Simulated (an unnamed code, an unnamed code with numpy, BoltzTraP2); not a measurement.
# Band extrema and thermoelectric coefficients of ZnO, part 2 of 3

How do electrons and holes move in ZnO? Find the band edges, their curvature and the transport coefficients against doping.

unnamed code; DFT PBE, scalar-relativistic, plane waves, PAW.

So far, gap on the ground-state mesh (eV): step 2 (a first look on a coarse mesh) 0.803; step 3 (the cell as tabulated) 0.804; step 4 (bands over the whole zone) 0.804; step 5 (curvature at the band edges) 0.804.

## 6. Transport from the interpolated bands

Boltzmann transport with one relaxation time: doping only moves the chemical potential, and τ drops out of the Seebeck and Hall coefficients.

This step: DFT PBE, scalar-relativistic, plane waves, PAW (unnamed code with numpy post-processing).

This step gave:

| Item | Value |
| --- | --- |
| hole density-of-states mass at 300 K | 2.97 m_e, all valleys |
| electron density-of-states mass at 300 K | 0.154 m_e, all valleys; rough where light |
| gap used | 0.8036 eV |

Rigid bands, constant relaxation time; rows that the mesh does not resolve are left out; y agrees with x. Transport, by row, the first 40 of 45 rows:

```
T (K)  doping (cm^-3, + holes)  mu - E_VBM (eV)  S x (uV/K)  S z (uV/K)  sigma/tau x (1/(Ω m s))  sigma/tau z (1/(Ω m s))  kappa_e/tau x (W/(m K s))  kappa_e/tau z (W/(m K s))  S² sigma/tau x (W/(m K² s))  S² sigma/tau z (W/(m K² s))  R_H, B along z (cm³/C)  Lorenz number (1e-8 V²/K²)  conductivity mass (m_e)  minority/majority carriers  mean S with tau ~ 1/DOS (uV/K)
  300                 -1.00e21             1.97       -10.1       -10.6                  5.98e19                  6.25e19                    4.39e14                    4.56e14                       6.05e9                       7.04e9                -0.00625                        2.44                    0.464                    1.00e-34                            -2.1
  300                 -3.00e20             1.47       -16.4       -16.3                  2.47e19                  2.54e19                    1.81e14                    1.85e14                       6.65e9                       6.73e9                 -0.0209                        2.43                    0.339                    8.60e-26                            -2.6
  300                 -1.00e20            1.185       -28.7       -28.4                  1.07e19                  1.10e19                    7.70e13                    7.97e13                       8.82e9                       8.87e9                 -0.0625                        2.41                    0.261                    1.60e-20                            -9.5
  300                 -3.00e19           0.9981       -53.9       -54.9                  4.00e18                  4.04e18                    2.78e13                    2.82e13                      1.16e10                      1.22e10                  -0.209                        2.32                    0.211                    7.30e-17                             -23
  300                 -1.00e19           0.9002       -96.9       -99.1                  1.52e18                  1.51e18                    9.89e12                    9.83e12                      1.43e10                      1.48e10                  -0.629                        2.17                    0.186                    9.70e-15                           -64.3
  300                 -1.00e18           0.7983      -255.4        -257                  1.70e17                  1.66e17                    9.55e11                    9.44e11                      1.11e10                      1.10e10                   -6.25                        1.88                    0.167                    5.00e-12                          -210.9
  300                 -1.00e17           0.7338      -448.4      -450.4                  1.73e16                  1.68e16                    9.46e10                    9.30e10                       3.47e9                       3.41e9                   -62.4                        1.83                    0.165                    6.00e-10                          -401.7
  300                  1.00e17            0.185       830.3       848.6                  1.63e15                  1.02e15                     9.13e9                     6.48e9                       1.13e9                       7.34e8                     123                        1.92                     1.97                    6.20e-10                           776.8
  300                  1.00e18           0.1254       631.9       650.2                  1.63e16                  1.02e16                    9.13e10                    6.48e10                       6.52e9                       4.31e9                    12.3                        1.92                     1.97                    6.10e-12                           578.5
  300                  3.00e18           0.0969       537.4       555.7                  4.90e16                  3.06e16                    2.74e11                    1.94e11                      1.41e10                       9.45e9                    4.09                        1.93                     1.97                    6.80e-13                             484
  300                  1.00e19           0.0653       434.1       452.5                  1.63e17                  1.02e17                    9.15e11                    6.50e11                      3.07e10                      2.09e10                    1.22                        1.93                     1.98                    6.00e-14                             381
  300                  3.00e19           0.0356       340.9       359.3                  4.87e17                  3.06e17                    2.76e12                    1.96e12                      5.66e10                      3.96e10                     0.4                        1.95                     1.98                    6.30e-15                           288.2
  300                  1.00e20                0         242       260.6                  1.60e18                  1.03e18                    9.33e12                    6.65e12                      9.36e10                      6.97e10                   0.113                           2                        2                    4.80e-16                           190.9
  300                  3.00e20          -0.0403         161       179.1                  4.59e18                  3.11e18                    2.87e13                    2.08e13                      1.19e11                      9.96e10                   0.033                        2.12                     2.07                    3.40e-17                           112.7
  300                  1.00e21          -0.1061        96.8       109.5                  1.39e19                  1.06e19                    9.51e13                    7.35e13                      1.30e11                      1.27e11                 0.00825                        2.29                      2.2                    7.90e-19                            58.3
  600                 -3.00e20            1.464       -33.7       -33.3                  2.45e19                  2.52e19                    3.54e14                    3.64e14                      2.79e10                      2.80e10                 -0.0209                        2.41                    0.341                    6.90e-13                            -6.6
  600                 -1.00e20            1.176       -56.9       -57.2                  1.05e19                  1.08e19                    1.46e14                    1.50e14                      3.39e10                      3.55e10                  -0.063                        2.32                    0.266                    5.40e-10                           -19.5
  600                 -3.00e19           0.9828      -103.3        -105                  3.83e18                  3.89e18                    4.93e13                    5.01e13                      4.09e10                      4.29e10                  -0.211                        2.14                    0.219                     7.60e-8                           -54.9
  600                 -1.00e19           0.8737        -169      -171.3                  1.42e18                  1.42e18                    1.69e13                    1.70e13                      4.04e10                      4.16e10                  -0.634                        1.99                    0.199                     1.90e-6                          -118.9
  600                 -3.00e18           0.7897      -259.3      -261.8                  4.46e17                  4.44e17                    5.07e12                    5.10e12                      3.00e10                      3.04e10                   -2.11                         1.9                     0.19                     3.20e-5                          -207.5
  600                 -1.00e18           0.7263      -349.6      -352.2                  1.51e17                  1.50e17                    1.69e12                    1.70e12                      1.85e10                      1.86e10                   -6.34                        1.87                    0.187                     3.30e-4                          -296.9
  600                 -1.00e17           0.6058      -537.8      -541.7                  1.58e16                  1.56e16                    2.66e11                    2.44e11                       4.57e9                       4.59e9                   -60.9                        2.74                        -                       0.032                            -490
  600                  1.00e17           0.4285       480.9       387.2                  2.01e15                  1.61e15                    7.45e11                    6.94e11                       4.65e8                       2.42e8                     -70                        64.5                        -                       0.033                          -734.9
  600                  1.00e18           0.3111       731.7       750.3                  1.46e16                  1.07e16                    2.72e11                    2.38e11                       7.79e9                       6.04e9                    9.54                        3.27                     2.12                     3.50e-4                           256.6
  600                  3.00e18           0.2543       642.9       663.6                  4.35e16                  3.20e16                    5.49e11                    4.42e11                      1.80e10                      1.41e10                    3.27                        2.16                     2.13                     3.90e-5                           523.4
  600                  1.00e19           0.1917         540       560.9                  1.45e17                  1.07e17                    1.73e12                    1.37e12                      4.22e10                      3.36e10                   0.984                        2.03                     2.13                     3.50e-6                           474.5
  600                  3.00e19           0.1342         446       466.8                  4.34e17                  3.20e17                    5.15e12                    4.09e12                      8.62e10                      6.98e10                   0.326                        2.02                     2.14                     3.80e-7                           385.6
  600                  1.00e20           0.0692       344.4       364.7                  1.44e18                  1.07e18                    1.72e13                    1.37e13                      1.70e11                      1.42e11                  0.0964                        2.03                     2.14                     3.20e-8                           285.3
  600                  3.00e20           0.0049       255.5       274.6                  4.24e18                  3.23e18                    5.15e13                    4.13e13                      2.77e11                      2.44e11                   0.031                        2.05                     2.17                     3.10e-9                           198.7
  600                  1.00e21          -0.0815       168.5       183.8                  1.36e19                  1.10e19                    1.70e14                    1.41e14                      3.85e11                      3.71e11                 0.00878                         2.1                     2.22                    1.80e-10                           119.7
  900                 -3.00e20            1.454       -50.7       -50.3                  2.43e19                  2.50e19                    5.15e14                    5.31e14                      6.23e10                      6.33e10                 -0.0211                        2.36                    0.345                     2.00e-8                           -11.5
  900                 -1.00e20            1.161       -84.2       -84.6                  1.02e19                  1.05e19                    2.05e14                    2.10e14                      7.25e10                      7.54e10                 -0.0636                        2.22                    0.273                     2.60e-6                           -33.1
  900                 -3.00e19           0.9567      -145.3        -147                  3.63e18                  3.70e18                    6.70e13                    6.81e13                      7.67e10                      7.99e10                  -0.213                        2.05                    0.231                     1.20e-4                           -86.6
  900                 -1.00e19           0.8305      -220.9      -223.2                  1.31e18                  1.32e18                    2.32e13                    2.35e13                      6.40e10                      6.60e10                   -0.64                        1.97                    0.215                      0.0018                          -161.4
  900                 -3.00e18           0.7228      -311.9        -315                  4.17e17                  4.19e17                    8.68e12                    8.49e12                      4.06e10                      4.16e10                   -2.08                        2.29                    0.207                       0.024                          -254.9
  900                 -1.00e18           0.6453        -372      -378.5                  1.67e17                  1.67e17                    7.10e12                    6.42e12                      2.31e10                      2.39e10                   -5.16                        4.58                        -                        0.17                          -333.4
  900                 -1.00e17           0.5829      -360.6      -380.2                  8.14e16                  8.04e16                    1.04e13                    8.97e12                      1.06e10                      1.16e10                    -9.9                        13.6                        -                        0.82                          -399.9
  900                  1.00e17           0.5672      -333.7        -360                  6.92e16                  6.79e16                    1.18e13                    1.02e13                       7.70e9                       8.80e9                   -11.2                        18.2                        -                        0.82                          -416.6
  900                  1.00e18           0.5062       -56.2      -117.1                  4.48e16                  4.17e16                    1.73e13                    1.56e13                       1.42e8                       5.72e8                   -11.4                        42.5                        -                        0.17                            -478
  900                  3.00e18           0.4334       425.5       387.8                  5.32e16                  4.51e16                    1.49e13                    1.46e13                       9.62e9                       6.78e9                   -1.61                        32.6                     1.72                       0.026                          -519.7
```

Mean of the diagonal. Seebeck coefficient against p-type doping:

```
p-type doping (cm^-3)  300 K (μV/K)  600 K (μV/K)  900 K (μV/K)
               1.0e17           836           450          -342
               1.0e18           638           738         -76.5
               3.0e18           544           650           413
               1.0e19           440           547           573
               3.0e19           347           453           510
               1.0e20           248           351           411
               3.0e20           167           262           319
               1.0e21           101           174           223
```

Table of density of states by energy, zero at the valence-band maximum; read off at these points:

energy (eV), density of states (states/eV/cell) and a bar:
```
    -1.40       3.68 ##################
    -1.24       6.04 ##############################
    -1.20       5.50 ###########################
    -1.08       5.99 ##############################
    -1.00       4.98 #########################
    -0.80       3.75 ###################
    -0.60       2.56 #############
    -0.40       1.78 #########
    -0.20       1.12 ######
     0.00       0.05 
     0.20       0.00 
     0.40       0.00 
     0.60       0.00 
     0.80       0.00 
     1.00       0.01 
     1.20       0.03 
     1.40       0.05 
     1.60       0.06 
     1.80       0.08 
     2.00       0.09 
     2.20       0.11 #
```

The hot, lightly doped rows show conduction by both carriers. Its onset is set by the gap, which a semilocal level does not get right.

Settings: bands on 24×24×12 points, 2657 star functions (5 a point), sums on 135×135×72; no shift of the gap.

The thermal density-of-states mass of electrons, 0.15 mₑ, agrees with 0.15 mₑ from the curvature and the valley count.

Measured cost of this study's runs, whether or not they are used above (unnamed code, PBE, ZnO, 4 atoms, cutoff 420 eV), all on 2 threads of Arm Neoverse V2, shared host:

| run | k-mesh | dense mesh | wall time |
| --- | --- | --- | --- |
| SCF | 6×6×4 | – | 0.99 s |
| relaxation of atoms | 9×9×6 | – | 10 s |
| SCF | 9×9×6 | – | 2.4 s |
| SCF, dense-mesh levels and bands, from a saved state | 9×9×6 | 24×24×12 | 19 s |
| SCF and states at listed k-points, from a saved state | 9×9×6 | – | 6.2 s |

[end of part 2 of 3]

[Launcher and loader lines and one remark on files are left out of these logs.]

[Logs are printed without paths, hosts, clocks, repeated set-up lines and the standing remarks that a program may print on its own settings, such as how far it seeks lower states.]

[Hosts, paths, dates, database ids (printed as entryN), source tags and the programs' standing remarks are cut or masked in the printed files.]
